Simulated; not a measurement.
# Be (P6_3/mmc, 2 atoms in the cell): pressure against volume, fitted and tested on a withheld row

System: Be (P6_3/mmc, 2 atoms in the cell), 2 Be in the cell. From the study “Be (P6_3/mmc, 2 atoms in the cell): zone-centre modes under pressure”.

Method: DFT PBEsol, scalar-relativistic, plane waves, PAW; PAW set soft_1. Settings shared by all rows: cutoff 420 eV. The PAW files were made for PBE; the program adapts parts of them to the functional of the run, but their partial waves stay those of PBE, an approximation that was not tested in this session. Only the zone centre was solved, so an instability at another wavevector cannot show here.

Each row is one cell with its response, relaxed at fixed volume as far as symmetry leaves anything free; energies are extrapolated to zero smearing, and E0 is that at rest; shape and atoms are relaxed in each cell where symmetry leaves them free; all runs use 24×24×12 k points and Methfessel-Paxton smearing of 0.2 eV.

Computed values, one withheld:

| volume (Å³/atom) | pressure (GPa) |
| --- | --- |
| 7.0514 | 15.51 |
| 7.2081 | 11.84 |
| 7.3648 | 8.48 |
| 7.5215 | 5.41 |
| 7.6782 | 2.59 |
| 7.7566 | 1.27 |
| 7.8349 | 0.01 |
| 7.9916 | -2.36 |
| 8.1483 | ? |
| 8.305 | -6.53 |

Choose a law, fit it, and give the withheld pressure (volume = 8.1483 Å³/atom).

**Law.** The bulk modulus is B = −dP/d ln V, and it changes with volume, so the pressure is fitted as a parabola in u = ln(V/7.7566). In symbols, P = c0 + c1 u + c2 u², with pressure in GPa.

**Fit.** Least squares on 9 rows gives c0 = 1.2614, c1 = -128.566 and c2 = 216.596.

| volume (Å³/atom) | u | computed | fit | computed − fit |
| --- | --- | --- | --- | --- |
| 7.0514 | -0.095318 | 15.51 | 15.484 | 0.026 |
| 7.2081 | -0.073339 | 11.84 | 11.855 | -0.015 |
| 7.3648 | -0.051832 | 8.48 | 8.507 | -0.027 |
| 7.5215 | -0.030779 | 5.41 | 5.424 | -0.014 |
| 7.6782 | -0.010159 | 2.59 | 2.590 | 0.000 |
| 7.7566 | 0 | 1.27 | 1.261 | 0.009 |
| 7.8349 | 0.010044 | 0.01 | -0.008 | 0.018 |
| 7.9916 | 0.029847 | -2.36 | -2.383 | 0.023 |
| 8.305 | 0.068314 | -6.53 | -6.511 | -0.019 |

At V = 7.7566, where u = 0, the slope gives B = −dP/d ln V = 129 GPa. The fit crosses zero pressure at u = 0.00998, V = 7.834 Å³/atom.

**Prediction.** At volume = 8.1483 Å³/atom, u = 0.049265, so the law predicts -4.547 GPa. The computed value is -4.54 GPa, within one unit of its last digit of the prediction. The row lies between fitted rows, so this is an interpolation. The miss is of the size of the rounding of the printed values.

Wall times in the study that this comes from, which may hold more runs than are used here (PBEsol, Be, 2 atoms, cutoff 420 eV), all on 4 threads of AMD EPYC 9B45 (Zen 5), shared host:

| run | k-mesh | runs | wall time |
| --- | --- | --- | --- |
| cell relaxation | 21×21×12 | 1 | 1.6 s |
| cell relaxation | 24×24×12 | 10 | 1.3 to 1.5 s each |
| DFPT phonons | 24×24×12 | 10 | 2.5 to 2.9 s each |

[Hosts, paths, dates, database ids (printed as entryN), source tags and the programs' standing remarks are cut or masked in the printed files.]
